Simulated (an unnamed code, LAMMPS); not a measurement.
**What do other settings change for Mg2+ TFSI- in gamma-butyrolactone at 370 K (110 atoms)?**

Density of this cell: 1.64 g/cm³. The cell holds 110 atoms: 4 N, 8 S, 24 O, 24 C, 24 F, 24 H and 2 Mg. Cell: a = 11.534 Å, b = 11.534 Å, c = 11.534 Å, α = 90.0°, β = 90.0°, γ = 90.0°. 4 gamma-butyrolactone, 2 Mg2+, 4 TFSI- placed at random, at 1.64 g/cm³; overlaps pushed apart, then 10 ps at 550 K with divalent ions of Li, Roberts, Chakravorty and Merz (J. Chem. Theory Comput. 9, 2733 (2013)); MMFF94 bonds, angles, torsions, charges and radii (Halgren, J. Comput. Chem. 17, 490 (1996)) in harmonic and 12-6 forms; charges of ions scaled by 0.8. Snapshot after 30 ps at 370 K and fixed volume.

Geometry: as built.

Reference run: Kohn-Sham DFT, PBE+D3(BJ), PAW (set soft_2), plane waves (unnamed code), cutoff 420 eV, Γ point, fermi-dirac smearing of 0.025 eV.

- r.m.s. force component: 1.21 eV/Å
- pressure: 2.377 GPa
- gap (highest filled to lowest empty level): 4.436 eV
- SCF cycles: 10
- time: 23 s on 4 threads of Arm Neoverse V2, shared host

**Question.** The same geometry is run again with each of these changes. How far do the results move, and how long does each run take?
- functional BLYP+D3(BJ)
- cutoff 200 eV
- functional r2SCAN+D3(BJ) (500 eV)
- k-mesh 2×2×2

Each row is set against the plane-wave reference (Kohn-Sham DFT, PBE+D3(BJ), PAW (set soft_2), plane waves; r.m.s. force component 1.21 eV/Å). Energies are set beside the reference only for runs with its functional, potentials and electron count. The program adds a Pulay correction for the finite basis to its stress, so pressure follows the cutoff otherwise than in a code without one. Times are for 4 threads of Arm Neoverse V2, shared host. The reference's time includes ELF and grids, which some other runs skip.

```csv
run,"Δ force, r.m.s. (meV/Å)",share of r.m.s. force (%),Δ energy (meV/atom),Δ pressure (GPa),Δ gap (eV),cycles,time,host memory (GiB)
reference,-,-,-,-,-,10,23 s,2.0
functional BLYP+D3(BJ),142,11.7,-,0.821,0.0241,20,60 s,2.0
cutoff 200 eV,708,58.5,4540,1.24,0.0992,12,10 s,0.88
functional r2SCAN+D3(BJ) (500 eV),272,22.5,-,-2.66,0.579,10,57 s,4.4
k-mesh 2×2×2,1.31,0.108,-0.0156,0.003,8.0e-4,9,3.2 min,6.4
```

Among the changes of functional, dispersion, potentials or spin set against this reference, functional r2SCAN+D3(BJ) (500 eV) moves the forces most, by 272 meV/Å r.m.s. (22 %). Among numerical settings the force difference runs from 1.3 meV/Å (k-mesh 2×2×2) to 708 meV/Å (cutoff 200 eV). 

[Logs are printed without paths, hosts, clocks, repeated set-up lines and the standing remarks that a program may print on its own settings, such as how far it seeks lower states.]

[Hosts, paths, dates, database ids (printed as entryN), source tags and the programs' standing remarks are cut or masked in the printed files.]

[The MMFF94 radii named for the starting cell were scaled by 0.96; in molecules described by MMFF94, hydrogen bound to N, O or S took a small fixed 12-6 site in their place.]
